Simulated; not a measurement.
# Mn_B in BP (F-43m), charge −2

One charge state (−2) of a substitutional impurity in BP (F-43m), run in a cell of 54 host atoms with 1 B taken out and 1 Mn put in.

Program: an electronic-structure code. Level of theory: plane-wave PAW DFT, r2SCAN; relaxation and single points of a defect supercell at fixed charge in a uniform background. Results are calculated unless marked as measured.

## Step 1: The structure

The cell holds 54 atoms: 26 B, 27 P and 1 Mn. Cell: a = 9.623 Å, b = 9.623 Å, c = 9.623 Å, α = 60.0°, β = 60.0°, γ = 60.0°. It derives from BP (space group F-43m). Nearest the centre at fractional (0.667, 0.333, 0.667): Mn47 at 0.00 Å, P22 at 1.96 Å, P40 at 1.96 Å, P24 at 1.96 Å, P28 at 1.96 Å, B41 at 3.21 Å, B35 at 3.21 Å, B29 at 3.21 Å. The cell carries charge −2.

Screening for the image-charge correction: ε∞ = 9.31, ε0 = 9.42, computed on the host (DFPT, PBEsol, on the r2SCAN cell), and a cell off the functional's own equilibrium shifts the ionic part.

The cell's shortest repeat is 9.6 Å.

The total moment is held at 4 μB.

## Step 2: Geometry, r2SCAN

Random displacements of about 0.05 Å break the site symmetry at the start, so that the relaxation can reach a distorted minimum if there is one. Forces are taken on a 2×2×2 shifted mesh. The cell holds 2 electrons more than the neutral one, with a uniform background that keeps it neutral on the whole. The moment is locked at 4 μB to get this spin state; other moments, where tried, are runs of their own.

File qm2_M4.relax/input.yaml:

```yaml
crystal:
  lattice:
    - [0.0, 6.80455623, 6.80455623]
    - [6.80455623, 0.0, 6.80455623]
    - [6.80455623, 6.80455623, 0.0]
  atoms:
    - { symbol: B, position: [0.0, 0.0, 0.0] }
    - { symbol: P, position: [0.25, 0.25, 0.25] }
    - { symbol: B, position: [0.0, 0.0, 0.33333333] }
    - { symbol: P, position: [0.25, 0.25, 0.58333333] }
    - { symbol: B, position: [0.0, 0.0, 0.66666667] }
    - { symbol: P, position: [0.25, 0.25, 0.91666667] }
    - { symbol: B, position: [0.0, 0.33333333, 0.0] }
    - { symbol: P, position: [0.25, 0.58333333, 0.25] }
    - { symbol: B, position: [0.0, 0.33333333, 0.33333333] }
    - { symbol: P, position: [0.25, 0.58333333, 0.58333333] }
    - { symbol: B, position: [0.0, 0.33333333, 0.66666667] }
    - { symbol: P, position: [0.25, 0.58333333, 0.91666667] }
    - { symbol: B, position: [0.0, 0.66666667, 0.0] }
    - { symbol: P, position: [0.25, 0.91666667, 0.25] }
    - { symbol: B, position: [0.0, 0.66666667, 0.33333333] }
    - { symbol: P, position: [0.25, 0.91666667, 0.58333333] }
    - { symbol: B, position: [0.0, 0.66666667, 0.66666667] }
    - { symbol: P, position: [0.25, 0.91666667, 0.91666667] }
    - { symbol: B, position: [0.33333333, 0.0, 0.0] }
    - { symbol: P, position: [0.58333333, 0.25, 0.25] }
    - { symbol: B, position: [0.33333333, 0.0, 0.33333333] }
    - { symbol: P, position: [0.58333333, 0.25, 0.58333333] }
    - { symbol: B, position: [0.33333333, 0.0, 0.66666667] }
    - { symbol: P, position: [0.58333333, 0.25, 0.91666667] }
    - { symbol: B, position: [0.33333333, 0.33333333, 0.0] }
    - { symbol: P, position: [0.58333333, 0.58333333, 0.25] }
    - { symbol: B, position: [0.33333333, 0.33333333, 0.33333333] }
    - { symbol: P, position: [0.58333333, 0.58333333, 0.58333333] }
    - { symbol: B, position: [0.33333333, 0.33333333, 0.66666667] }
    - { symbol: P, position: [0.58333333, 0.58333333, 0.91666667] }
    - { symbol: B, position: [0.33333333, 0.66666667, 0.0] }
    - { symbol: P, position: [0.58333333, 0.91666667, 0.25] }
    - { symbol: B, position: [0.33333333, 0.66666667, 0.33333333] }
    - { symbol: P, position: [0.58333333, 0.91666667, 0.58333333] }
    - { symbol: B, position: [0.33333333, 0.66666667, 0.66666667] }
    - { symbol: P, position: [0.58333333, 0.91666667, 0.91666667] }
    - { symbol: B, position: [0.66666667, 0.0, 0.0] }
    - { symbol: P, position: [0.91666667, 0.25, 0.25] }
    - { symbol: B, position: [0.66666667, 0.0, 0.33333333] }
    - { symbol: P, position: [0.91666667, 0.25, 0.58333333] }
    - { symbol: B, position: [0.66666667, 0.0, 0.66666667] }
    - { symbol: P, position: [0.91666667, 0.25, 0.91666667] }
    - { symbol: B, position: [0.66666667, 0.33333333, 0.0] }
    - { symbol: P, position: [0.91666667, 0.58333333, 0.25] }
    - { symbol: B, position: [0.66666667, 0.33333333, 0.33333333] }
    - { symbol: P, position: [0.91666667, 0.58333333, 0.58333333] }
    - { symbol: Mn, position: [0.66666667, 0.33333333, 0.66666667], spin: 4.0 }
    - { symbol: P, position: [0.91666667, 0.58333333, 0.91666667] }
    - { symbol: B, position: [0.66666667, 0.66666667, 0.0] }
    - { symbol: P, position: [0.91666667, 0.91666667, 0.25] }
    - { symbol: B, position: [0.66666667, 0.66666667, 0.33333333] }
    - { symbol: P, position: [0.91666667, 0.91666667, 0.58333333] }
    - { symbol: B, position: [0.66666667, 0.66666667, 0.66666667] }
    - { symbol: P, position: [0.91666667, 0.91666667, 0.91666667] }
  host:
    repeats: [3, 3, 3]
    atoms:
      - { symbol: B, position: [0.0, 0.0, 0.0] }
      - { symbol: P, position: [0.75, 0.75, 0.75] }
total_charge: -2
basis:
  ecutwfc: 500
  xc_grid: 2
hamiltonian:
  xc: r2scan
  pseudopotentials: { kind: paw, paw: { folder: soft_1 } }
kpoints:
  mp_grid: { grid: [2, 2, 2], shift: [0.5, 0.5, 0.5] }
magnetization:
  spin_polarized: true
  initial_magnetization: 4
  spin_locking: { lock_magnetization: hard }
scf:
  occupations: { method: fixed }
  max_iter: 80
output:
  forces: true
  charged_corrections:
    epsilon: 9.31
    static_epsilon: 9.42
    defect_position: [0.666667, 0.333333, 0.666667]
relax:
  f_tol: 0.02
  max_steps: 80
  random_displacement: { amplitude: 0.05, seed: 1776 }
checkpoint:
  write: "../qm2_M4.relax.run"
  compress: false
  write_wavefunctions: true
  write_every: 100000
```

Run with:

```sh
$ dft run input.yaml --threads 4 --pin off --max-ram 7536MiB --backend cpu --events-out ev --progress --plain --runs-dir out
```

Numbers of over 12 decimals in the logs are rounded to 6 here.

Log:

```text
[... repeated set-up lines and file paths are left out, and long positions are rounded to six places ...]
Warning: This run holds its total moment fixed (magnetization.spin_locking.lock_magnetization: hard) and mixes its density by anderson or broyden (scf.mixing.algorithm, typed or taken by auto). [...]
Engine: dft, aarch64-unknown-linux-gnu
Pseudopotentials: kind: paw
Pseudopotential: B, paw, valence charge 3, recommended cutoff 500 eV (meta_gga), soft_1/B.paw
Pseudopotential: P, paw, valence charge 5, recommended cutoff 500 eV (meta_gga), soft_1/P.paw
Pseudopotential: Mn, paw, valence charge 15, recommended cutoff 500 eV (meta_gga), soft_1/Mn.paw
Functional definition: r2SCAN
  parameter k0 = 0.174
  parameter k1 = 0.065
  parameter a1 = 4.9479
  exchange = r2scan_x(k0 = k0, k1 = k1, a1 = a1)
  correlation = r2scan_c
Crystal: 54 atoms, lattice volume = 630.129 Å³
Basis set: ecut = 500 eV, 16049 PW (Γ), exchange–correlation on 144×144×144 points (8 copies of the dense FFT grid, shifted against one another)
Bands: 171, of which v1, the nominal top of the filled ones, is band 115 counted from 1 (114 counted from 0)
Symmetry: 1 space group operations
k-points: 4 of 8 (time reversal used)
Non-local potential: B, projectors of the file, l = 0: 2, l = 1: 2, l = 2: 1
Non-local potential: P, projectors of the file, l = 0: 2, l = 1: 2, l = 2: 1
Non-local potential: Mn, projectors of the file, l = 0: 3, l = 1: 2, l = 2: 3, l = 3: 1
PAW form: soft (Blöchl's): semilocal exchange-correlation on the pseudo side does not see the compensation charge
PAW frozen core: B, regenerated for the run's functional (the file was generated under x = pbe(κ = 0.804, μ = 0.219515), c = pbe(β = 0.066725))
PAW frozen core: P, regenerated for the run's functional (the file was generated under x = pbe(κ = 0.804, μ = 0.219515), c = pbe(β = 0.066725))
PAW frozen core: Mn, regenerated for the run's functional (the file was generated under x = pbe(κ = 0.804, μ = 0.219515), c = pbe(β = 0.066725))
PAW one-centre angular grid: B, 302 points (default); XC on 223 of its mesh's 2233 points in the sphere
PAW one-centre angular grid: P, 302 points (default); XC on 160 Gauss nodes
PAW one-centre angular grid: Mn, 590 points (default); XC on 160 Gauss nodes
Initial density: superposition of atomic densities (chi_scale 0.1, normalization cell, long waves kept (reshape's long-wave potential 0.16 eV rms))
Starting moments: Σ|m| = 4 μB on 1 of 54 sites
Initial wavefunctions: pseudopotential atomic-orbital guess
Functional: x = r2scan, c = r2scan; τ floored in thin density (d = 2e-4 eV/Å³)
SCF iter   1: F=—  HF=-28485.777893 eV  |F-HF|=—  |Δ(HF+E_count)|=         —  Δρ=8.67e-2 (↑4.28e-2 ↓8.67e-2)  dr2=1.35e2  dr2_τ=1.76e0  dr2_m=7.09e0  M=4.000 μB ∫|m|=4.001 μB  β_m=1.20  ethr=3.10e-3  ⟨swp⟩=5.8  Hψ=5007  notcnv=0  defer=397
preconditioner: auto → Resta (q_TF=auto, 2.306 Å⁻¹)  ε∞=4.7  [insulator: Δε(μ)=0.148 eV  Ē_g=11.531 eV  n_scr=136 (ndim 8)  ℏωp=22.0 eV  f_vac=0.000  ε∞_Penn≈4.7]
spin=Collinear: Resta preconditioning applied to the charge; magnetization (m = ρ↑ − ρ↓) channel mixes plain (no charge-response kernel on spin).
SCF iter   2: F=—  HF=-28473.958283 eV  |F-HF|=—  |Δ(HF+E_count)|=    1.18e1  Δρ=5.30e-2 (↑3.85e-2 ↓5.30e-2)  dr2=4.59e1  dr2_τ=3.40e-1  dr2_m=7.09e-1  M=4.000 μB ∫|m|=4.085 μB  β_m=1.20  ethr=3.10e-3  ⟨swp⟩=4.8  Hψ=3030  notcnv=0  defer=419  κ⁻¹=1.0e0(r=1)
SCF iter   3: F=—  HF=-28471.775758 eV  |F-HF|=—  |Δ(HF+E_count)|=    2.18e0  Δρ=2.61e-2 (↑2.61e-2 ↓2.41e-2)  dr2=1.77e1  dr2_τ=4.16e-2  dr2_m=3.13e-1  M=4.000 μB ∫|m|=4.174 μB  β_m=1.20  ethr=3.10e-3  ⟨swp⟩=3.2  Hψ=2433  notcnv=0  defer=406  κ⁻¹=2.3e-2(r=2)
SCF iter   4: F=—  HF=-28469.144248 eV  |F-HF|=—  |Δ(HF+E_count)|=    2.63e0  Δρ=1.54e-2 (↑1.54e-2 ↓1.44e-2)  dr2=2.57e0  dr2_τ=1.75e-2  dr2_m=6.73e-1  M=4.000 μB ∫|m|=4.287 μB  β_m=1.20  ethr=3.10e-3  ⟨swp⟩=2.5  Hψ=2419  notcnv=0  defer=411  κ⁻¹=1.7e-2(r=3)
SCF iter   5: F=—  HF=-28469.568682 eV  |F-HF|=—  |Δ(HF+E_count)|=   4.24e-1  Δρ=7.21e-3 (↑7.21e-3 ↓6.39e-3)  dr2=7.42e-1  dr2_τ=5.24e-3  dr2_m=1.13e-1  M=4.000 μB ∫|m|=4.208 μB  β_m=1.20  ethr=1.12e-3  ⟨swp⟩=2.6  Hψ=2170  notcnv=0  defer=424  κ⁻¹=7.6e-4(r=4)
SCF iter   6: F=—  HF=-28469.499117 eV  |F-HF|=—  |Δ(HF+E_count)|=   6.96e-2  Δρ=4.43e-3 (↑3.98e-3 ↓4.43e-3)  dr2=1.17e-1  dr2_τ=1.57e-3  dr2_m=7.71e-2  M=4.000 μB ∫|m|=4.121 μB  β_m=1.20  ethr=3.23e-4  ⟨swp⟩=2.5  Hψ=2142  notcnv=0  defer=432  κ⁻¹=2.5e-4(r=5)
SCF iter   7: F=—  HF=-28469.621149 eV  |F-HF|=—  |Δ(HF+E_count)|=   1.22e-1  Δρ=1.56e-3 (↑1.00e-3 ↓1.56e-3)  dr2=1.69e-2  dr2_τ=4.19e-4  dr2_m=5.32e-3  M=4.000 μB ∫|m|=4.129 μB  β_m=1.20  ethr=5.09e-5  ⟨swp⟩=2.1  Hψ=2155  notcnv=0  defer=432  κ⁻¹=5.6e-5(r=6)
SCF iter   8: F=—  HF=-28469.638938 eV  |F-HF|=—  |Δ(HF+E_count)|=   1.78e-2  Δρ=5.81e-4 (↑5.71e-4 ↓5.81e-4)  dr2=6.32e-3  dr2_τ=9.86e-5  dr2_m=9.40e-5  M=4.000 μB ∫|m|=4.135 μB  β_m=1.20  ethr=7.36e-6  ⟨swp⟩=3.0  Hψ=1935  notcnv=0  defer=432  κ⁻¹=6.7e-6(r=7)
SCF iter   9: F=—  HF=-28469.641752 eV  |F-HF|=—  |Δ(HF+E_count)|=   2.81e-3  Δρ=3.24e-4 (↑3.24e-4 ↓2.91e-4)  dr2=9.38e-4  dr2_τ=2.23e-5  dr2_m=8.25e-5  M=4.000 μB ∫|m|=4.137 μB  β_m=1.20  ethr=2.75e-6  ⟨swp⟩=2.6  Hψ=2119  notcnv=0  defer=432  κ⁻¹=2.1e-6(r=8)
SCF iter  10: F=—  HF=-28469.642627 eV  |F-HF|=—  |Δ(HF+E_count)|=   8.75e-4  Δρ=1.70e-4 (↑1.48e-4 ↓1.70e-4)  dr2=3.38e-4  dr2_τ=3.30e-6  dr2_m=4.30e-6  M=4.000 μB ∫|m|=4.134 μB  β_m=1.20  ethr=4.08e-7  ⟨swp⟩=2.5  Hψ=2003  notcnv=0  defer=432  κ⁻¹=2.2e-6(r=8)
SCF iter  11: F=—  HF=-28469.642913 eV  |F-HF|=—  |Δ(HF+E_count)|=   2.86e-4  Δρ=7.63e-5 (↑6.26e-5 ↓7.63e-5)  dr2=5.50e-5  dr2_τ=3.87e-7  dr2_m=2.03e-6  M=4.000 μB ∫|m|=4.132 μB  β_m=1.20  ethr=1.47e-7  ⟨swp⟩=2.5  Hψ=1913  notcnv=0  defer=432  κ⁻¹=3.4e-6(r=8)
SCF iter  12: F=—  HF=-28469.643008 eV  |F-HF|=—  |Δ(HF+E_count)|=   9.55e-5  Δρ=4.41e-5 (↑2.72e-5 ↓4.41e-5)  dr2=2.15e-5  dr2_τ=1.77e-7  dr2_m=1.31e-6  M=4.000 μB ∫|m|=4.132 μB  β_m=1.20  ethr=2.39e-8  ⟨swp⟩=3.0  Hψ=1937  notcnv=0  defer=432  κ⁻¹=3.7e-6(r=8)
SCF iter  13: F=—  HF=-28469.643022 eV  |F-HF|=—  |Δ(HF+E_count)|=   1.37e-5  Δρ=2.73e-5 (↑2.03e-5 ↓2.73e-5)  dr2=6.62e-6  dr2_τ=8.72e-8  dr2_m=1.97e-7  M=4.000 μB ∫|m|=4.132 μB  β_m=1.20  ethr=4.35e-9  ⟨swp⟩=5.0  Hψ=3656  notcnv=0  κ⁻¹=1.3e-6(r=8)
SCF iter  14: F=-28469.643037 eV  HF=-28469.643034 eV  |F-HF|=3.01e-6  |Δ(HF+E_count)|=   1.22e-5  Δρ=1.70e-5 (↑1.24e-5 ↓1.70e-5)  dr2=2.16e-6  dr2_τ=1.71e-8  dr2_m=1.84e-7  M=4.000 μB ∫|m|=4.132 μB  ethr=2.88e-9  ⟨swp⟩=5.0  Hψ=3473  notcnv=0
SCF 1 converged in 14 iterations: F = -28469.643037 eV  dr2 = 2.16e-6
[...]
relax step   2: F+E_penalty+E_count = -28472.35909980 eV  Δ(F+E_penalty+E_count) = -2.716e0 eV  max|allowed force component| = 1.242e0 eV/Å  Δτ_max = 0.1628 Å  (11 SCF iters, dr2 threshold 1.00e-4 eV, accepted)
relax step   3: F+E_penalty+E_count = -28472.88580741 eV  Δ(F+E_penalty+E_count) = -5.267e-1 eV  max|allowed force component| = 8.222e-2 eV/Å  Δτ_max = 0.0968 Å  (8 SCF iters, dr2 threshold 9.65e-5 eV, accepted)
relax step   4: F+E_penalty+E_count = -28472.88796444 eV  Δ(F+E_penalty+E_count) = -2.157e-3 eV  max|allowed force component| = 1.819e-2 eV/Å  Δτ_max = 0.0044 Å  (7 SCF iters, dr2 threshold 4.22e-7 eV, accepted)
iter 1 solved again at ethr=1.68e-10 eV; its pass at ethr=3.10e-3 eV (dr2=3.86e-7 eV) is discarded
SCF iter   1: F=—  HF=-28472.887964 eV  |F-HF|=—  |Δ(HF+E_count)|=         —  Δρ=4.77e-6 (↑3.84e-6 ↓4.77e-6)  dr2=3.86e-7  dr2_τ=1.35e-9  dr2_m=5.47e-9  M=4.000 μB ∫|m|=4.875 μB  β_m=1.20  ethr=1.68e-10  ⟨swp⟩=1.0  Hψ=3208  notcnv=0  defer=426
SCF iter   2: F=—  HF=-28472.887964 eV  |F-HF|=—  |Δ(HF+E_count)|=   1.02e-7  Δρ=4.08e-6 (↑3.33e-6 ↓4.08e-6)  dr2=2.45e-7  dr2_τ=9.37e-10  dr2_m=2.52e-9  M=4.000 μB ∫|m|=4.875 μB  β_m=1.20  ethr=1.68e-10  ⟨swp⟩=2.0  Hψ=1028  notcnv=0  defer=426  κ⁻¹=1.0e0(r=1)
SCF iter   3: F=—  HF=-28472.887965 eV  |F-HF|=—  |Δ(HF+E_count)|=   1.78e-7  Δρ=3.30e-6 (↑2.10e-6 ↓3.30e-6)  dr2=1.42e-7  dr2_τ=3.92e-10  dr2_m=3.25e-9  M=4.000 μB ∫|m|=4.875 μB  β_m=1.20  ethr=1.07e-10  ⟨swp⟩=2.4  Hψ=1904  notcnv=0  defer=426  κ⁻¹=4.1e-1(r=2)
SCF iter   4: F=-28472.887965 eV  HF=-28472.887965 eV  |F-HF|=2.98e-8  |Δ(HF+E_count)|=   8.47e-8  Δρ=2.51e-6 (↑1.65e-6 ↓2.51e-6)  dr2=6.50e-8  dr2_τ=1.97e-10  dr2_m=1.28e-9  M=4.000 μB ∫|m|=4.875 μB  ethr=4.35e-11  ⟨swp⟩=5.0  Hψ=3530  notcnv=0
SCF 5 converged in 4 iterations: F = -28472.887965 eV  dr2 = 6.50e-8
relax step   5: F+E_penalty+E_count = -28472.88796467 eV  Δ(F+E_penalty+E_count) = -2.353e-7 eV  max|allowed force component| = 1.799e-2 eV/Å  Δτ_max = 0.0000 Å  (4 SCF iters, accepted)
NSCF: frozen V_eff on 4 k-points
the band table was solved once a step of the walk had ended and its energy, with any forces and stress, was formed, with the checks that follow a solve (8087 applications of the Hamiltonian). They found nothing against the state; [...]
iter 1 solved again at ethr=2.83e-11 eV; its pass at ethr=3.10e-3 eV (dr2=6.51e-8 eV) is discarded
SCF iter   1: F=—  HF=-28472.887965 eV  |F-HF|=—  |Δ(HF+E_count)|=         —  Δρ=2.51e-6 (↑1.65e-6 ↓2.51e-6)  dr2=6.50e-8  dr2_τ=1.97e-10  dr2_m=1.28e-9  M=4.000 μB ∫|m|=4.875 μB  β_m=1.20  ethr=2.83e-11  ⟨swp⟩=1.0  Hψ=3808  notcnv=0
SCF iter   2: F=-28472.887965 eV  HF=-28472.887965 eV  |F-HF|=2.72e-8  |Δ(HF+E_count)|=   1.87e-8  Δρ=2.33e-6 (↑1.51e-6 ↓2.33e-6)  dr2=5.40e-8  dr2_τ=1.48e-10  dr2_m=1.06e-9  M=4.000 μB ∫|m|=4.875 μB  ethr=2.83e-11  ⟨swp⟩=3.4  Hψ=3239  notcnv=0
SCF 6 converged in 2 iterations: F = -28472.887965 eV  dr2 = 5.40e-8
NSCF: frozen V_eff on 4 k-points
the band table was solved once a step of the walk had ended and its energy, with any forces and stress, was formed, with the checks that follow a solve (5032 applications of the Hamiltonian). They found nothing against the state; [...]
SCF converged after 2 iterations
Stability not checked: this state was not tested for a lower state beside it, because the mixer in use, unlike msr1, does not test its closes by its own steps (another_mixer; see scf.mixing.algorithm and scf.lower_state_search)
Magnetization: 4.0000 μB (117.0000 up, 113.0000 down)
Absolute magnetization: 4.8787 μB (∫|ρ↑−ρ↓|, with the PAW one-centre terms)
Spin contamination: 0.5829 ħ² per cell (⟨S²⟩ above its minimum at these occupations)
Per-site moments (μB) at R_I (Å): [(-0.00306148, 0.810552), (0.00765419, 0.792162), (-0.00268038, 0.810352), [... 51 left out ...]
Free energy (F): -28472.887965 eV
Harris-Foulkes:  -28472.887965 eV  (|F-HF|=2.72e-8)
Internal energy: -28472.887965 eV  (E = F + TS)
E sigma→0 (E₀):  -28472.887965 eV
Fermi energy:    11.004092 (↑ 10.869998, ↓ 11.004092) eV
--- Per-component energies (eV) ---
  E_band       = 245.560233
  E_kinetic    = 3586.813001
  E_local      = -5047.506609  (includes V_loc(G=0)·N_el)
  E_nonlocal   = 1515.369648
  E_hartree    = 1895.193493
  E_xc         = -2842.041906
  E_vxc        = -3097.204288  (∫ρ·V_xc dr)
  E_paw        = -18696.328401  (= ΣΔE_a)
  E_vpaw       = -647.378879  (= ΣTr[D̂ρ^β])
  E_aug_tail   = 0.000085  (compensation charges beyond the density's cutoff)
  E_vtau       = 145.079017  (kinetic-family band-sum trace: ∫τ·v_τ [+ j·A + Jᵃ·Aᵃ] dr)
  E_ewald      = -8881.171997
  E_core_change = -3.215281  (= ΣΔE_core)
  E_smearing   = -0.000000  (= −TS)
  E_closure    = 0.000000  (closes the sum)
  E_deformation_potential = -33.132504  (in the stress; not in F)
  Σ components = -28472.887965   (vs F -28472.887965, Δ=0.00e0)
--- Forces (eV/Å), atoms counted from 1 ---
  atom   1  B     -0.00008887     0.00148416    -0.00045739
  atom   2  P     -0.00220536     0.00162648    -0.00651720
  [... 19 atoms left out ...]
  atom  22  P     -0.00620064    -0.00909779    -0.00655783
  [... 1 atom left out ...]
  atom  24  P     -0.00048942     0.00203639    -0.01217194
  atom  25  B      0.00164619     0.00012768     0.00777695
  [... 2 atoms left out ...]
  atom  28  P      0.00110223    -0.00931877     0.00280999
  atom  29  B      0.00541144     0.00505047     0.00082806
  [... 5 atoms left out ...]
  atom  35  B     -0.00016698     0.00245642    -0.00570110
  [... 4 atoms left out ...]
  atom  40  P     -0.00212684     0.00691991     0.00025349
  atom  41  B      0.00281296     0.00326866     0.00571211
  [... 3 atoms left out ...]
  atom  45  B      0.00502091    -0.00047630    -0.00015991
  [... 1 atom left out ...]
  atom  47  Mn     0.00233483     0.00347524     0.00719324
  [... 7 atoms left out ...]
  max |Σ_I F_I| component: 2.46e-3 eV/Å
--- Charged-cell corrections in eV (Makov–Payne, q = -2.000 e, ε = 9.420) ---
  F (periodic)     = -28472.887965  (uncorrected; the corrections below are reported, never added to it)
  E_corr1          = +1.029977  (monopole, q²α_M/2εL)
  F Makov-Payne    = -28471.857988  (F + E_corr1; no measured alignment; for a localised charge, not one spread in a band: unchecked)
  no potential alignment in this run, which stands beside a crystal: run the host's input off dft write-host-input, and read the two finished runs by dft place-levels (neither reads a slab, a wire or a sheet, whose cell leaves a vacuum)
--- Band table (eV; the first three rows and the last of 8) ---
  k-point 0 ↑: bands = ["-73.3403", "-40.9565", "-40.9133", "-40.7921", [... 163 left out ...] "15.9288", "16.0829", "16.0933", "16.1321"]
  k-point 1 ↑: bands = ["-73.3403", "-40.9565", "-40.9133", "-40.7921", [... 163 left out ...] "15.8872", "16.0164", "16.0470", "16.0741"]
  [... further k-points left out ...]
--- Relaxed structure (5 steps of the walk, 5 accepted, 0 SCFs on fresh bases) ---
  F+E_penalty+E_count = -28472.88796467 eV   max|allowed force component| = 1.799e-2 eV/Å
  atoms:
    - { symbol: B, position: [0.000135, 0.000141, 1.746317923104207e-5] }
    - { symbol: P, position: [0.249136, 0.250812, 0.248998] }
    [... 19 atoms left out ...]
    - { symbol: P, position: [0.574322, 0.240506, 0.574151] }
    [... 1 atom left out ...]
    - { symbol: P, position: [0.576421, 0.242489, 0.939353] }
    - { symbol: B, position: [0.331463, 0.332173, 0.004589] }
    [... 2 atoms left out ...]
    - { symbol: P, position: [0.575953, 0.606901, 0.575905] }
    - { symbol: B, position: [0.330811, 0.332048, 0.666107] }
    [... 5 atoms left out ...]
    - { symbol: B, position: [0.331531, 0.670599, 0.666207] }
    [... 4 atoms left out ...]
    - { symbol: P, position: [0.939743, 0.242292, 0.576337] }
    - { symbol: B, position: [0.665964, -0.003216, 0.665993] }
    [... 3 atoms left out ...]
    - { symbol: B, position: [0.666249, 0.332099, 0.330701] }
    [... 1 atom left out ...]
    - { symbol: Mn, position: [0.665105, 0.332462, 0.664680] }
    [... 7 atoms left out ...]
```

The job ended after 7 min (4 threads of Arm Neoverse V1, shared host; peak memory 3.7 GiB; 27 min of CPU time).

Relaxation path:

```tsv
step	energy less that of the first step (eV)	largest force component (eV/Å)
1	0.0000	4.0228
2	-2.7161	1.2425
3	-3.2428	0.0822
4	-3.2449	0.0182
5	-3.2449	0.0180
```

The atoms that moved most (Å, from the sites as typed, ahead of the random displacement):

```tsv
atom	dx	dy	dz	length
P22	-0.126	-0.126	-0.126	0.218
P28	0.110	-0.103	0.110	0.187
P40	-0.099	0.108	0.104	0.180
P24	0.104	0.105	-0.098	0.178
B41	-0.026	-0.011	-0.027	0.039
B53	0.024	-0.012	0.025	0.037
B29	-0.012	-0.023	-0.026	0.037
Mn47	-0.019	-0.026	-0.017	0.036
```

The largest force component ends at 0.0180 eV/Å, within the tolerance of 0.02 eV/Å. The energy fell by 3.24 eV, counted from the randomly displaced start.

Neighbours of Mn47 at the end:

```tsv
atom	distance (Å)
P22	2.147
P28	2.157
P40	2.158
P24	2.158
B45	3.210
B29	3.212
B41	3.220
B51	3.232
B35	3.232
B9	3.238
B25	3.241
B5	3.242
B37	3.244
B53	3.268
B11	3.269
B43	3.269
```

[end of part 1 of 2]

[Logs are printed without paths, hosts, clocks, repeated set-up lines and the standing remarks that a program may print on its own settings, such as how far it seeks lower states.]

[Hosts, paths, dates, database ids (printed as entryN), source tags and the programs' standing remarks are cut or masked in the printed files.]

[A defect's name tells the site on which it was built; relaxed atoms can leave that site.]

[For some hosts the program warned that the k-mesh of the response run may be too coarse for force constants and the static dielectric constant; such warnings are not shown here.]
